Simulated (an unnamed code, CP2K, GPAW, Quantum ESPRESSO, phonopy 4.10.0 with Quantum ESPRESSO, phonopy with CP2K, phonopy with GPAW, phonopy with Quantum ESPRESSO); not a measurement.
# CdS (Fm-3m): zone-centre modes from displaced atoms

Is this structure of CdS (Fm-3m) stable at the zone centre, and do the programs agree?

Program: Quantum ESPRESSO 7.5. Level of theory: DFT LDA, scalar-relativistic, plane waves, JTH PAW pseudopotentials (first level). Results are calculated unless marked as measured.

## 1. Starting point

It takes space group Fm-3m (No. 225, cubic). Conventional cell: a = 5.506 Å, b = 5.506 Å, c = 5.506 Å, α = 90.00°, β = 90.00°, γ = 90.00°. Nearest to Cd lie 6 S at 2.75 Å. S has 6 Cd at 2.75 Å nearest. Farther neighbours and most contacts between anions are not listed.

## 2. A probe with smearing

A cheap run with smearing and empty bands tells whether the crystal has a gap, which sets the smearing width and the k meshes later on.

This step: DFT LDA, scalar-relativistic, plane waves, PAW; PAW set soft_1 (unnamed code).

Contents of input.yaml:

```yaml
crystal:
  lattice:
    - [-2.753244, 0.0, 2.753244]
    - [0.0, 2.753244, 2.753244]
    - [-2.753244, 2.753244, 0.0]
  atoms:
    - { symbol: Cd, position: [0.0, 0.0, 0.0] }
    - { symbol: S, position: [0.5, 0.5, 0.5] }
kpoints:
  mp_grid: { grid: [6, 6, 6] }
hamiltonian:
  xc: lda
  pseudopotentials: { kind: paw, paw: { folder: soft_1 }, xc_functional: pbe }
scf:
  occupations: { method: gaussian, width: 0.1 }
output:
  forces: true
  stress: true
  eigenvalues: true
```

Command:

```sh
> dft run input.yaml --threads 4 --pin off --max-ram 9216MiB --backend cpu --events-out ev --progress --plain --runs-dir out
```

Numbers of over 12 decimals in the logs are rounded to 6 here.

Output:

```text
Engine: dft, aarch64-unknown-linux-gnu
Pseudopotentials: kind: paw
Pseudopotential: Cd, paw, valence charge 20, recommended cutoff 420 eV (normal), soft_1/Cd.paw
Pseudopotential: S, paw, valence charge 6, recommended cutoff 420 eV (normal), soft_1/S.paw
Functional definition: SPW92
  exchange = slater_x
  correlation = pw_c
Crystal: 2 atoms, lattice volume = 41.741 Å³
Basis set: ecut = 420 eV, 869 PW (Γ)
Bands: 17, of which v1, the nominal top of the filled ones, is band 13 counted from 1 (12 counted from 0)
Symmetry: 48 space group operations
Space group: Fm-3m (ITA 225), of the structure as read, at distance tolerance 3.5e-5 Å
k-points: 16 of 216
Non-local potential: Cd, projectors of the file, l = 0: 3, l = 1: 2, l = 2: 2, l = 3: 1
Non-local potential: S, projectors of the file, l = 0: 2, l = 1: 2, l = 2: 1
PAW form: soft (Blöchl's): semilocal exchange-correlation on the pseudo side does not see the compensation charge
[...]
E_ewald      = -2955.687317
  E_core_change = 0.919767  (= ΣΔE_core)
  E_smearing   = -0.003161  (= −TS)
  E_closure    = -0.000000  (closes the sum)
  Σ components = -8988.466538   (vs F -8988.466538, Δ=0.00e0)
--- Forces (eV/Å), atoms counted from 1 ---
  atom   1  Cd     0.00000000     0.00000000     0.00000000
  atom   2  S     -0.00000000    -0.00000000     0.00000000
  max |Σ_I F_I| component: 4.90e-30 eV/Å
--- Stress (GPa, compression-positive) ---
       -6.821828      -0.000000       0.000000
       -0.000000      -6.821828      -0.000000
       -0.000000      -0.000000      -6.821828
  P = ⅓ Tr σ = -6.8218 GPa (-68.218 kbar)
--- Band table (eV; the first three rows and the last of 16) ---
  k-point 0: bands = [... 9 lower, 1.5221, 8.3604, 8.3604, 8.3604, 9.6785, 18.2008, 18.2008, 18.2008]
  k-point 1: bands = [... 9 lower, 1.5704, 6.6338, 8.5261, 8.5261, 11.3728, 16.4312, 17.3421, 17.3421]
  k-point 2: bands = [... 9 lower, 1.6704, 4.9108, 8.8896, 8.8896, 12.4850, 15.4253, 15.5312, 15.5312]
  k-point 15: bands = [... 9 lower, 2.2899, 5.4311, 6.3148, 6.4507, 11.2822, 15.7665, 16.7610, 17.4746]
[key lines of the parts left out:]
SCF converged after 6 iterations
Free energy (F): -8988.466538 eV
Fermi energy:    9.153160 eV
```

Wall time 0.31 s (4 threads of Arm Neoverse V2, shared host); peak memory 0.34 GiB; 0.77 s of CPU time.

Numbers from this step:

```yaml
pressure: -6.822 GPa
volume_per_atom: 20.87 Å³
gap_on_the_k_mesh: 0 eV
```

No gap opens on this mesh, so smearing is kept; the start stands at -6.8 GPa.

## 3. Relaxing the cell, Quantum ESPRESSO LDA

A level has its own equilibrium cell, which is sought here; levels that aren't relaxed below take the first one's cell. Plane waves with JTH PAW potentials: the basis doesn't move with the atoms and converges with the cutoff.

This step: DFT LDA, scalar-relativistic, plane waves, JTH PAW pseudopotentials (Quantum ESPRESSO 7.5).

Contents of relax.py:

```python
import os
import numpy as np
from ase.io import read, write
from ase.calculators.espresso import Espresso, EspressoProfile
from ase.constraints import FixSymmetry
from ase.optimize import BFGS
from ase.filters import FrechetCellFilter

def calculator(label):
    return Espresso(profile=EspressoProfile(command='mpirun -n 4 pw.x -nk 4', pseudo_dir=os.path.abspath('pseudo')), directory=label,
                    pseudopotentials={'Cd': 'Cd.upf', 'S': 'S.upf'}, kpts=(14, 14, 14),
                    input_data=dict(ecutwfc=54.0, ecutrho=270.0, occupations='smearing', smearing='fd', degauss=0.00735, conv_thr=1e-10,
                                    mixing_beta=0.7, electron_maxstep=200, tprnfor=True, tstress=True, disk_io='none'))

atoms = read('POSCAR')
atoms.set_constraint(FixSymmetry(atoms, symprec=1e-3))
atoms.calc = calculator('relax')
opt = BFGS(FrechetCellFilter(atoms), trajectory='relax.traj')
if not opt.run(fmax=0.002, steps=80):
    raise RuntimeError('relaxation not converged')
print('cell', atoms.cell.cellpar().round(4), 'volume per atom', round(atoms.get_volume() / len(atoms), 4))
```

Contents of POSCAR:

```
Cd S 
 1.0000000000000000
    -2.7532440000000000    0.0000000000000000    2.7532440000000000
     0.0000000000000000    2.7532440000000000    2.7532440000000000
    -2.7532440000000000    2.7532440000000000    0.0000000000000000
 Cd  S  
   1   1
Direct
 -0.0000000000000000  0.0000000000000000 -0.0000000000000000
  0.5000000000000000  0.5000000000000000  0.5000000000000000
```

Command:

```sh
> python relax.py
```

Output:

```text
[clock times left out]
Step          Energy          fmax
BFGS:    0    -5927.208313        0.919760
BFGS:    1    -5927.239901        0.747951
BFGS:    2    -5927.290745        0.124171
BFGS:    3    -5927.292890        0.012847
BFGS:    4    -5927.292833        0.000192
cell [ 3.773  3.773  3.773 60.    60.    60.   ] volume per atom 18.9898
```

Relaxation path:

```
step  energy less that of the first step (eV)  volume (Å³)
   1                                   0.0000        41.74
   2                                  -0.0316        40.93
   3                                  -0.0824        37.56
   4                                  -0.0846        38.02
   5                                  -0.0845        37.98
```

```
conventional cell, symmetrised  before  after  change
                         a (Å)   5.506  5.336  -3.1 %
                         b (Å)   5.506  5.336  -3.1 %
                         c (Å)   5.506  5.336  -3.1 %
              volume (Å³/atom)   20.87  18.99  -9.0 %
```

Final coordinates:

```
CELL_PARAMETERS angstrom
-2.66792 0.00000 2.66792
0.00000 2.66792 2.66792
-2.66792 2.66792 0.00000
ATOMIC_POSITIONS crystal
Cd 0.00000 0.00000 0.00000
S 0.50000 0.50000 0.50000
```

Worked out from the results:

```yaml
volume_per_atom: 18.99 Å³
```

The cutoff is raised for this step, since the stress converges more slowly than the forces and a low one would shrink the cell.

## 4. Displaced cells, Quantum ESPRESSO LDA (own cell)

At the zone centre all cells move alike, so single atoms of the unit cell are moved, by 0.03 Å along the few directions that symmetry leaves unlike.

Contents of forces.py:

```python
import os
import numpy as np
from ase.io import read, write
from ase.calculators.espresso import Espresso, EspressoProfile
from glob import glob

def calculator(label):
    return Espresso(profile=EspressoProfile(command='mpirun -n 4 pw.x -nk 4', pseudo_dir=os.path.abspath('pseudo')), directory=label,
                    pseudopotentials={'Cd': 'Cd.upf', 'S': 'S.upf'}, kpts=(14, 14, 14),
                    input_data=dict(ecutwfc=40.0, ecutrho=200.0, occupations='smearing', smearing='fd', degauss=0.00735, conv_thr=1e-10,
                                    mixing_beta=0.7, electron_maxstep=200, tprnfor=True, tstress=False, disk_io='none'))

forces = []
for name in sorted(glob('POSCAR-*')):
    atoms = read(name, format='vasp')
    atoms.calc = calculator(name.replace('POSCAR', 'disp'))
    forces.append(atoms.get_forces())
    print(name, 'energy', round(atoms.get_potential_energy(), 6), 'eV  largest force', round(float(abs(forces[-1]).max()), 5), 'eV/A', flush=True)
np.save('forces.npy', np.array(forces))
```

Contents of POSCAR:

```
Cd S 
 1.0000000000000000
    -2.6679221000000002    0.0000000000000000    2.6679221000000002
     0.0000000000000000    2.6679221000000006    2.6679221000000002
    -2.6679221000000002    2.6679221000000011    0.0000000000000000
 Cd  S  
   1   1
Direct
 -0.0000000000000000  0.0000000000000000 -0.0000000000000000
  0.5000000000000000  0.5000000000000001  0.5000000000000000
```

Contents of displace.py:

```python
import phonopy
from phonopy.interface.calculator import read_crystal_structure, write_supercells_with_displacements

cell, info = read_crystal_structure('POSCAR', interface_mode='vasp')
ph = phonopy.Phonopy(cell, supercell_matrix=[1, 1, 1], primitive_matrix='P')
ph.generate_displacements(distance=0.03)
write_supercells_with_displacements('vasp', ph.supercell, ph.supercells_with_displacements)
ph.save('phonopy_disp.yaml')
print(len(ph.supercells_with_displacements), 'displaced supercells of', len(ph.supercell), 'atoms')
```

Command:

```sh
> python displace.py
> python forces.py
```

Output:

```text
POSCAR-001 energy -5927.276925 eV  largest force 0.0473 eV/A
POSCAR-002 energy -5927.276925 eV  largest force 0.04732 eV/A
```

The largest force component is 0.047 eV/Å. The forces are taken at 40 Ry, well under the cutoff of the relaxation, so they carry a larger basis error.

## 5. From forces to phonons, Quantum ESPRESSO LDA (own cell)

Forces over shifts give the constants, symmetry fills in the rest, and the drift of the forces is removed so that the acoustic modes vanish at Γ.

Contents of phonons.py:

```python
import numpy as np
import phonopy

ph = phonopy.load('phonopy_disp.yaml', produce_fc=False, is_nac=False)
f = np.load('forces.npy')
ph.forces = f - f.mean(axis=1, keepdims=True)
ph.produce_force_constants()
ph.symmetrize_force_constants()
ph.run_qpoints([[0, 0, 0]])
print('THz', np.round(ph.qpoints.frequencies[0], 3))
ph.set_irreps([0, 0, 0], degeneracy_tolerance=0.05)
ph.show_irreps()
```

Command:

```sh
> python phonons.py
```

Output:

```text
THz [0.    0.    0.    4.674 4.674 4.674]

-------------------------------
  Irreducible representations
-------------------------------
q-point: [0. 0. 0.]
Point group: m-3m
Point group at q-point: m-3m

Original rotation matrices:

     1         2         3         4         5         6
 --------  --------  --------  --------  --------  --------
  1  0  0  -1  0  0   1  1  1  -1 -1 -1   0  1  0   0 -1  0
  0  1  0   0 -1  0   0  0 -1   0  0  1   1  0  0  -1  0  0
  0  0  1   0  0 -1  -1  0  0   1  0  0  -1 -1 -1   1  1  1

     7         8         9        10        11        12
 --------  --------  --------  --------  --------  --------
  0  0 -1   0  0  1   0  0  1   0  0 -1  -1  0  0   1  0  0
  1  1  1  -1 -1 -1  -1 -1 -1   1  1  1   0 -1  0   0  1  0
  0 -1  0   0  1  0   1  0  0  -1  0  0   1  1  1  -1 -1 -1

    13        14        15        16        17        18
 --------  --------  --------  --------  --------  --------
 -1 -1 -1   1  1  1   0 -1  0   0  1  0   0  0  1   0  0 -1
  0  0  1   0  0 -1  -1  0  0   1  0  0   0  1  0   0 -1  0
  0  1  0   0 -1  0   0  0 -1   0  0  1  -1 -1 -1   1  1  1

    19        20        21        22        23        24
 --------  --------  --------  --------  --------  --------
 -1  0  0   1  0  0  -1 -1 -1   1  1  1   0 -1  0   0  1  0
  0  0 -1   0  0  1   1  0  0  -1  0  0   1  1  1  -1 -1 -1
  0 -1  0   0  1  0   0  0  1   0  0 -1  -1  0  0   1  0  0

    25        26        27        28        29        30
 --------  --------  --------  --------  --------  --------
  1  0  0  -1  0  0   1  1  1  -1 -1 -1   0  1  0   0 -1  0
 -1 -1 -1   1  1  1   0 -1  0   0  1  0   0  0  1   0  0 -1
  0  1  0   0 -1  0   0  0 -1   0  0  1   1  0  0  -1  0  0

    31        32        33        34        35        36
 --------  --------  --------  --------  --------  --------
  0  0 -1   0  0  1  -1 -1 -1   1  1  1   0 -1  0   0  1  0
[...]
37        38        39        40        41        42
 --------  --------  --------  --------  --------  --------
[...]
43        44        45        46        47        48
 --------  --------  --------  --------  --------  --------
[...]
Transformation matrix:

-0.500  0.000 -0.500
 0.000  0.500  0.500
 0.500  0.500  0.000

Rotation matrices after transformation matrix:

     E         i        C4        S4       C4^2       sgh
 --------  --------  --------  --------  --------  --------
[...]
C4        S4       C4^2       sgh       C2        sgd
 --------  --------  --------  --------  --------  --------
[...]
C4^2       sgh       C2        sgd       C3        S6
 --------  --------  --------  --------  --------  --------
[...]
C2        sgd       C3        S6        C4        S4
 --------  --------  --------  --------  --------  --------
[...]
C3        S6        C2        sgd       C3        S6
 --------  --------  --------  --------  --------  --------
[...]
C4        S4        C3        S6        C4        S4
 --------  --------  --------  --------  --------  --------
[...]
0  1  0   0 -1  0   0  0  1   0  0 -1   0  0  1   0  0 -1
  1  0  0  -1  0  0   1  0  0  -1  0  0   0 -1  0   0  1  0

    C3        S6        C2        sgd       C3        S6
 --------  --------  --------  --------  --------  --------
  0 -1  0   0  1  0  -1  0  0   1  0  0   0 -1  0   0  1  0
  0  0  1   0  0 -1   0  0  1   0  0 -1   0  0 -1   0  0  1
 -1  0  0   1  0  0   0  1  0   0 -1  0   1  0  0  -1  0  0

    C2        sgd       C3        S6        C4        S4
 --------  --------  --------  --------  --------  --------
 -1  0  0   1  0  0   0  1  0   0 -1  0   1  0  0  -1  0  0
  0  0 -1   0  0  1   0  0 -1   0  0  1   0  0 -1   0  0  1
  0 -1  0   0  1  0  -1  0  0   1  0  0   0  1  0   0 -1  0

Character table:

  1 (  -0.000): T1u
    ( 3,   0.0) ( 3, 180.0) ( 1,   0.0) ( 1, 180.0) ( 1, 180.0) ( 1,   0.0)
    ( 1,   0.0) ( 1, 180.0) ( 1, 180.0) ( 1,   0.0) ( 1, 180.0) ( 1,   0.0)
    ( 1, 180.0) ( 1,   0.0) ( 1, 180.0) ( 1,   0.0) ( 0,   0.0) ( 0,   0.0)
    ( 1, 180.0) ( 1,   0.0) ( 0,   0.0) ( 0,   0.0) ( 1,   0.0) ( 1, 180.0)
    ( 0,   0.0) ( 0,   0.0) ( 1, 180.0) ( 1,   0.0) ( 0,   0.0) ( 0,   0.0)
    ( 1,   0.0) ( 1, 180.0) ( 0,   0.0) ( 0,   0.0) ( 1,   0.0) ( 1, 180.0)
    ( 0,   0.0) ( 0,   0.0) ( 1, 180.0) ( 1,   0.0) ( 0,   0.0) ( 0,   0.0)
    ( 1, 180.0) ( 1,   0.0) ( 0,   0.0) ( 0,   0.0) ( 1,   0.0) ( 1, 180.0)

  4 (   4.674): T1u
    ( 3,   0.0) ( 3, 180.0) ( 1,   0.0) ( 1, 180.0) ( 1, 180.0) ( 1,   0.0)
    ( 1,   0.0) ( 1, 180.0) ( 1, 180.0) ( 1,   0.0) ( 1, 180.0) ( 1,   0.0)
    ( 1, 180.0) ( 1,   0.0) ( 1, 180.0) ( 1,   0.0) ( 0,   0.0) ( 0,   0.0)
    ( 1, 180.0) ( 1,   0.0) ( 0,   0.0) ( 0,   0.0) ( 1,   0.0) ( 1, 180.0)
    ( 0,   0.0) ( 0,   0.0) ( 1, 180.0) ( 1,   0.0) ( 0,   0.0) ( 0,   0.0)
    ( 1,   0.0) ( 1, 180.0) ( 0,   0.0) ( 0,   0.0) ( 1,   0.0) ( 1, 180.0)
    ( 0,   0.0) ( 0,   0.0) ( 1, 180.0) ( 1,   0.0) ( 0,   0.0) ( 0,   0.0)
    ( 1, 180.0) ( 1,   0.0) ( 0,   0.0) ( 0,   0.0) ( 1,   0.0) ( 1, 180.0)
```

Numbers from this step:

| Quantity | Value |
| --- | --- |
| highest optical zone-centre mode (no LO-TO term) | 155.9 cm⁻¹ |
| lowest optical zone-centre mode | 155.9 cm⁻¹ |

No LO-TO term; unit eigenvectors of the mass-weighted matrix. The modes at Γ (shares of kinetic energy by element, %):

```csv
mode,frequency (cm⁻¹),symmetry,Cd %,S %
1,0.0,T1u,78,22
2,0.0,T1u,78,22
3,0.0,T1u,78,22
4,155.9,T1u,22,78
5,155.9,T1u,22,78
6,155.9,T1u,22,78
```

Displacements in mode 4 (155.9 cm⁻¹), the largest set to 1:
```
Cd1  0.00  0.00 -0.29
S2   0.00  0.00  1.00
```

The lowest optical mode at Γ lies at 156 cm⁻¹.

## 6. The level's own cell, GPAW LDA

A level has its own equilibrium cell, which is sought here; levels that aren't relaxed below take the first one's cell. Plane waves don't move with the atoms and converge with the cutoff; the PAW setups add fixed atomic parts.

This step: DFT LDA, scalar-relativistic, plane waves, GPAW PAW setups (GPAW 26.7.0).

Contents of relax.py:

```python
import os
import numpy as np
from ase.io import read, write
from gpaw import GPAW, PW, FermiDirac
from ase.constraints import FixSymmetry
from ase.optimize import BFGS
from ase.filters import FrechetCellFilter

def calculator(label):
    return GPAW(mode=PW(650), xc='LDA', kpts={'size': (14, 14, 14), 'gamma': True}, occupations=FermiDirac(0.1),
                convergence={'forces': 1e-4, 'density': 1e-7}, maxiter=200, txt=label + '.txt')

atoms = read('POSCAR')
atoms.set_constraint(FixSymmetry(atoms, symprec=1e-3))
atoms.calc = calculator('relax')
opt = BFGS(FrechetCellFilter(atoms), trajectory='relax.traj')
if not opt.run(fmax=0.002, steps=80):
    raise RuntimeError('relaxation not converged')
print('cell', atoms.cell.cellpar().round(4), 'volume per atom', round(atoms.get_volume() / len(atoms), 4))
```

POSCAR is that of step 4.

Command:

```sh
> mpirun -n 4 gpaw python relax.py
```

Output:

```text
[clock times left out]
Step          Energy          fmax
BFGS:    0       -7.482358        0.002320
BFGS:    1       -7.482356        0.001775
cell [ 3.7729  3.7729  3.7729 60.     60.     60.    ] volume per atom 18.9888
cell [ 3.7729  3.7729  3.7729 60.     60.     60.    ] volume per atom 18.9888
cell [ 3.7729  3.7729  3.7729 60.     60.     60.    ] volume per atom 18.9888
cell [ 3.7729  3.7729  3.7729 60.     60.     60.    ] volume per atom 18.9888
```

Little changed from the start: no atom moved by 0.005 Å and no cell edge by 0.1 %.

Its volume is that of the first level within 0.05 %. The cutoff is raised for this step, since the stress converges more slowly than the forces and a low one would shrink the cell.

## 7. Displaced cells, GPAW LDA (own cell)

Contents of forces.py:

```python
import os
import numpy as np
from ase.io import read, write
from gpaw import GPAW, PW, FermiDirac
from glob import glob
from ase.parallel import parprint, world

def calculator(label):
    return GPAW(mode=PW(500), xc='LDA', kpts={'size': (14, 14, 14), 'gamma': True}, occupations=FermiDirac(0.1),
                convergence={'forces': 1e-4, 'density': 1e-7}, maxiter=200, txt=label + '.txt')

forces = []
for name in sorted(glob('POSCAR-*')):
    atoms = read(name, format='vasp')
    atoms.calc = calculator(name.replace('POSCAR', 'disp'))
    forces.append(atoms.get_forces())
    parprint(name, 'energy', round(atoms.get_potential_energy(), 6), 'eV  largest force', round(float(abs(forces[-1]).max()), 5), 'eV/A', flush=True)
if world.rank == 0:
    np.save('forces.npy', np.array(forces))
```

Contents of POSCAR:

```
Cd S 
 1.0000000000000000
    -2.6678779000000001    0.0000000000000000    2.6678779000000006
     0.0000000000000000    2.6678779000000019    2.6678779000000006
    -2.6678779000000001    2.6678779000000010    0.0000000000000000
 Cd  S  
   1   1
Direct
  0.0000000000000000  0.0000000000000000 -0.0000000000000000
  0.4999999999999999  0.5000000000000001  0.4999999999999999
```

displace.py is that of step 4.

Command:

```sh
> python displace.py
> mpirun -n 4 gpaw python forces.py
```

Output:

```text
POSCAR-001 energy -7.464446 eV  largest force 0.04596 eV/A
POSCAR-002 energy -7.464446 eV  largest force 0.04596 eV/A
```

Numbers from this step:

```yaml
net_force_left_over_by_displaced_cell: 0, 0 eV/Å
```

The largest force component is 0.046 eV/Å.

[end of part 1 of 2]

[Host names and launcher messages were left out of these logs when they were recorded.]

[Logs are printed without paths, hosts, clocks, repeated set-up lines and the standing remarks that a program may print on its own settings, such as how far it seeks lower states.]

[Hosts, paths, dates, database ids (printed as entryN), source tags and the programs' standing remarks are cut or masked in the printed files.]
